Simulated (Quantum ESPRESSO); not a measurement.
# TiRu (Pm-3m): the Ti K absorption edge, part 2 of 4

What does one-electron theory with a core hole give for the Ti K edge of TiRu (Pm-3m)?

Quantum ESPRESSO 7.5; X-ray absorption near-edge structure, plane-wave PAW LDA, one-electron final states by a Lanczos continued fraction.

So far. Step 2 (The field without a hole): The mesh shows no gap, so the system is treated as a metal and the core electron is put at the Fermi level (neutral cell). Step 3 (Spectrum without a core hole, Ti atom 2): Main maxima below 30 eV (height): 1.7 eV (0.53), 7.4 eV (0.73), 12.8 eV (1.73), 14.3 eV (1.76), 15.8 eV (1.57), 18.4 eV (2.27), 19.5 eV (1.85) and 24.8 eV (1.47). A K edge sees empty p states.

### 6. The atom with a core hole

Level of this step: all-electron atom with a core hole and its PAW potential, LDA, scalar-relativistic (Quantum ESPRESSO).

The final state has one core electron fewer, so a PAW data set is made for an atom with that hole.

Contents of Ti.lda-nx-kjpaw-1sch.ld1.in:

```
&input
   title='Ti', zed=22., rel=1, iswitch=3, dft='PZ',
   config='1s1 2s2 2p6 3s2 3p6 4s2 4p0 3d3'
/
&inputp
   file_pseudopw='Ti.lda-nx-kjpaw-1sch.UPF', author='',
   lpaw=.true.,
   pseudotype=3,
   lloc=-1,
   rcloc=2.55,
   which_augfun='PSQ',
   rmatch_augfun_nc=.true.,
   nlcc=.true.,
   new_core_ps=.true.,
   rcore=1.3,
   tm=.true.,
   zval=5,
   lgipaw_reconstruction=.true., use_paw_as_gipaw=.true.
/
6
4S  1  0  2.00  0.00  2.00  2.75  0.0
4S  1  0  0.00  3.00  2.00  2.75  0.0
4P  2  1  0.00  0.00  2.00  2.75  0.0
4P  2  1  0.00  3.00  2.00  2.75  0.0
3D  3  2  3.00  0.00  1.20  2.30  0.0
3D  3  2  0.00  0.30  1.20  2.30  0.0
```

Started as:

```bash
$ ld1.x < Ti.lda-nx-kjpaw-1sch.ld1.in > Ti.lda-nx-kjpaw-1sch.ld1.out
```

What it wrote:

```text
     [... banner and references ...]
PAW data will be used for GIPAW calculation
     --------------------------- All-electron run ----------------------------

     Ti
     scalar relativistic calculation

     atomic number is 22.00
     dft =PZ   lsd =0 sic =0 latt =0  beta=0.20 tr2=1.0E-14
     Exchange-correlation= PZ
                           (   1   1   0   0   0   0   0)
     mesh =1177 r(mesh) = 100.37945 a.u. xmin = -7.00 dx = 0.01250
     1 Ry =  13.60569312 eV, c = 137.03599908

     n l     nl                  e(Ry)          e(Ha)          e(eV)
     1 0     1S 1( 1.00)      -374.7178      -187.3589     -5098.2948
     2 0     2S 1( 2.00)       -42.9237       -21.4619      -584.0067
     2 1     2P 1( 6.00)       -36.8948       -18.4474      -501.9799
[...]
final scf error:  6.8E-15 reached in  33 iterations

     Etot =   -1338.010109 Ry,    -669.005054 Ha,  -18204.554937 eV

     Ekin =    1346.381453 Ry,     673.190727 Ha,   18318.452881 eV
     Encl =   -3262.443540 Ry,   -1631.221770 Ha,  -44387.805635 eV
     Eh   =     646.983832 Ry,     323.491916 Ha,    8802.663471 eV
     Exc  =     -68.931854 Ry,     -34.465927 Ha,    -937.865654 eV

     normalization and overlap integrals

     s(1S/1S) =  1.000000  <r> =   0.0688  <r2> =    0.0063  r(max) =   0.0455
     s(1S/2S) = -0.002286
     s(1S/3S) = -0.000832
     s(1S/4S) = -0.000225
     s(2S/2S) =  1.000000  <r> =   0.3148  <r2> =    0.1171  r(max) =   0.2616
[...]
s(2P/2P) =  1.000000  <r> =   0.2756  <r2> =    0.0935  r(max) =   0.2089
     s(2P/3P) = -0.000380
     s(2P/4P) = -0.000075
     s(3S/3S) =  1.000000  <r> =   0.9657  <r2> =    1.0774  r(max) =   0.8365
[...]
Ekin =    1346.381453 Ry,     673.190727 Ha,   18318.452881 eV
     Encl =   -3262.443540 Ry,   -1631.221770 Ha,  -44387.805635 eV
     Eh   =     646.983832 Ry,     323.491916 Ha,    8802.663471 eV
     Exc  =     -68.931854 Ry,     -34.465927 Ha,    -937.865654 eV

     normalization and overlap integrals

[...]
s(2S/4S) = -0.000126
     s(2P/2P) =  1.000000  <r> =   0.2756  <r2> =    0.0935  r(max) =   0.2089
     s(2P/3P) = -0.000380
     s(2P/4P) = -0.000075
     s(3S/3S) =  1.000000  <r> =   0.9657  <r2> =    1.0774  r(max) =   0.8365
     s(3S/4S) = -0.000071
     s(3P/3P) =  1.000000  <r> =   1.0196  <r2> =    1.2276  r(max) =   0.8470
     s(3P/4P) = -0.000044
     s(4S/4S) =  1.000000  <r> =   3.3753  <r2> =   13.1721  r(max) =   2.7772
     s(4P/4P) =  1.000000  <r> =   4.6040  <r2> =   25.0284  r(max) =   3.6563
     s(3D/3D) =  1.000000  <r> =   1.4254  <r2> =    2.7477  r(max) =   0.8794

     ------------------------ End of All-electron run ------------------------

     ---------------------- Testing the pseudopotential ----------------------

     Ti
     scalar relativistic calculation

     atomic number is 22.00   valence charge is  5.00
     dft = SLA  PZ   NOGX NOGC   lsd =0 sic =0 latt =0  beta=0.20 tr2=1.0E-14
     mesh =1177 r(mesh) = 100.37945 xmin = -7.00 dx = 0.01250

     n l     nl             e AE (Ry)        e PS (Ry)    De AE-PS (Ry)
[...]
2 1     4P   1( 0.00)       -0.11621       -0.11621       -0.00000
     3 2     3D   1( 3.00)       -0.41875       -0.41875        0.00000

     eps = 3.2E-18  iter =  4

     Etot =   -1338.010109 Ry,    -669.005054 Ha,  -18204.554937 eV
     Etotps =   -75.760071 Ry,     -37.880035 Ha,   -1030.768272 eV

     Ekin =      31.303198 Ry,      15.651599 Ha,     425.901701 eV
     Encl =     -49.203353 Ry,     -24.601676 Ha,    -669.445716 eV
     Ehrt =      11.071937 Ry,       5.535969 Ha,     150.641378 eV
     Ecxc =     -68.931853 Ry,     -34.465926 Ha,    -937.865634 eV
     (Ecc =     -16.136390 Ry,      -8.068195 Ha,    -219.546775 eV)

     ---------------------- End of pseudopotential test ----------------------
```

It took 0.79 s on 1 MPI rank of Arm Neoverse V1, shared host; peak memory 0.12 GiB.

Removing the core electron and adding it to the valence shell costs the free atom 4972.0 eV.

### 7. Supercell with XCH, Ti atom 2

The holes are 6.1 Å apart. The excited electron is kept in the cell, where it fills the lowest empty states and screens the hole.

Contents of scf.in:

```
&control
   calculation='scf', prefix='x', pseudo_dir='../pp', outdir='tmp', tprnfor=.true.
/
&system
   ibrav=0, nat=16, ntyp=3, nbnd=100
   ecutwfc=52, ecutrho=400
   occupations='smearing', smearing='mv', degauss=0.015
/
&electrons
   conv_thr=1.6e-07, electron_maxstep=120
   mixing_beta=0.5
/
ATOMIC_SPECIES
Ru 1.0 Ru.lda-spn-kjpaw.UPF
Ti0 1.0 Ti.lda-nx-kjpaw-1sch.UPF
Ti 1.0 Ti.lda-nx-kjpaw.UPF
CELL_PARAMETERS angstrom
  6.13400000 0.00000000 0.00000000
  0.00000000 6.13400000 0.00000000
  0.00000000 0.00000000 6.13400000
ATOMIC_POSITIONS crystal
Ru   0.00000000 0.00000000 0.00000000
Ru   0.00000000 0.00000000 0.50000000
Ru   0.00000000 0.50000000 0.00000000
Ru   0.50000000 0.00000000 0.00000000
Ru   0.00000000 0.50000000 0.50000000
Ru   0.50000000 0.00000000 0.50000000
Ru   0.50000000 0.50000000 0.00000000
Ru   0.50000000 0.50000000 0.50000000
Ti0  0.25000000 0.25000000 0.25000000
Ti   0.25000000 0.25000000 0.75000000
Ti   0.25000000 0.75000000 0.25000000
Ti   0.75000000 0.25000000 0.25000000
Ti   0.25000000 0.75000000 0.75000000
Ti   0.75000000 0.25000000 0.75000000
Ti   0.75000000 0.75000000 0.25000000
Ti   0.75000000 0.75000000 0.75000000
K_POINTS automatic
4 4 4 0 0 0
```

Started as:

```bash
$ OMP_NUM_THREADS=1 mpirun --oversubscribe --bind-to none -np 4 pw.x -nk 4 -in scf.in > scf.out
```

What it wrote:

```text
     [... banner and references ...]
[banner, memory and clock lines left out]
using ibrav=0 with symmetry is DISCOURAGED, use correct ibrav instead

     G-vector sticks info

     bravais-lattice index     =            0
     lattice parameter (alat)  =      11.5916  a.u.
     unit-cell volume          =    1557.4995 (a.u.)^3
     number of atoms/cell      =           16
     number of atomic types    =            3
     number of electrons       =       161.00
     number of Kohn-Sham states=          100
     kinetic-energy cutoff     =      52.0000  Ry
     charge density cutoff     =     400.0000  Ry
     scf convergence threshold =      1.6E-07
     mixing beta               =       0.5000
     number of iterations used =            8  plain     mixing
     Exchange-correlation= SLA  PZ   NOGX NOGC
                           (   1   1   0   0   0   0   0)

     celldm(1)=  11.591580  celldm(2)=   0.000000  celldm(3)=   0.000000
     celldm(4)=   0.000000  celldm(5)=   0.000000  celldm(6)=   0.000000

     crystal axes: (cart. coord. in units of alat)
               a(1) = (   1.000000   0.000000   0.000000 )
               a(2) = (   0.000000   1.000000   0.000000 )
               a(3) = (   0.000000   0.000000   1.000000 )

     reciprocal axes: (cart. coord. in units 2 pi/alat)
               b(1) = (  1.000000  0.000000  0.000000 )
               b(2) = (  0.000000  1.000000  0.000000 )
               b(3) = (  0.000000  0.000000  1.000000 )

     PseudoPot. #1 for Ru:     Pseudo is Projector augmented-wave + core cor, Zval = 16.0

     PseudoPot. #2 for Ti:     Pseudo is Projector augmented-wave + core cor, Zval =  5.0

[...]
Davidson diagonalization with overlap
     ethr =  2.20E-10,  avg # of iterations =  2.3

     End of self-consistent calculation

          k = 0.0000 0.0000 0.0000 (  9795 PWs)   bands (ev):

   -56.6419 -56.6296 -56.6296 -56.6296 -56.6211 -56.6211 -56.6211 -56.6103
   -26.7889 -26.7809 -26.7809 -26.7612 -26.7612 -26.7612 -26.7577 -26.7577
   -26.7577 -26.7548 -26.7548 -26.7548 -26.6260 -26.6260 -26.6260 -26.6236
[...]
16.3641  16.3641  16.3641  16.4466  16.4466  16.5996  16.5996  16.5996
    16.8027  16.8027  16.8027  17.1691  17.1691  17.1691  17.1735  17.1736
    17.2540  17.2540  17.2542  17.7418

     [... bands of 9 further k-points ...]

     the Fermi energy is    16.1057 ev

!    total energy              =   -4046.10989862 Ry
     total all-electron energy =    -85694.139294 Ry
     estimated scf accuracy    <       0.00000002 Ry
     smearing contrib. (-TS)   =      -0.00086050 Ry
     internal energy E=F+TS    =   -4046.10903813 Ry

     The total energy is F=E-TS. E is the sum of the following terms:
     one-electron contribution =    -494.41088943 Ry
     hartree contribution      =     356.09747051 Ry
     xc contribution           =    -394.25859119 Ry
     ewald contribution        =   -1215.52380242 Ry
     one-center paw contrib.   =   -2298.01322560 Ry

     convergence has been achieved in  16 iterations

     Forces acting on atoms (cartesian axes, Ry/au):

     atom    1 type  1   force =     0.00430981    0.00430981    0.00430981
     atom    2 type  1   force =     0.00430981    0.00430981   -0.00430981
     atom    3 type  1   force =     0.00430981   -0.00430981    0.00430981
[...]
atom   15 type  3   force =     0.00000000    0.00000000    0.00000000
     atom   16 type  3   force =     0.00000000    0.00000000    0.00000000

     Total force =     0.021114     Total SCF correction =     0.000055

     XML data file, charge density, pseudopotentials, collected wavefunctions
```

Wall time 3.1 min (4 MPI ranks); peak memory 0.43 GiB.

Energy with the hole: -1165928.162 eV, cores included.

(Continued in part 3 of 4.)

[Banner, clock and machine lines of the logs are left out without a mark of their own.]

[Logs are printed without paths, hosts, clocks, repeated set-up lines and the standing remarks that a program may print on its own settings, such as how far it seeks lower states.]

[Hosts, paths, dates, database ids (printed as entryN), source tags and the programs' standing remarks are cut or masked in the printed files.]

[Lists of maxima count a maximum above −3 eV only where it reaches 4 % of the highest in the window and stands out from its surroundings by 2 % of it (1.5 % where it reaches 55 %); shoulders and weaker maxima are passed over, and of the rest the first, up to two pre-edge ones and the few strongest are named.]
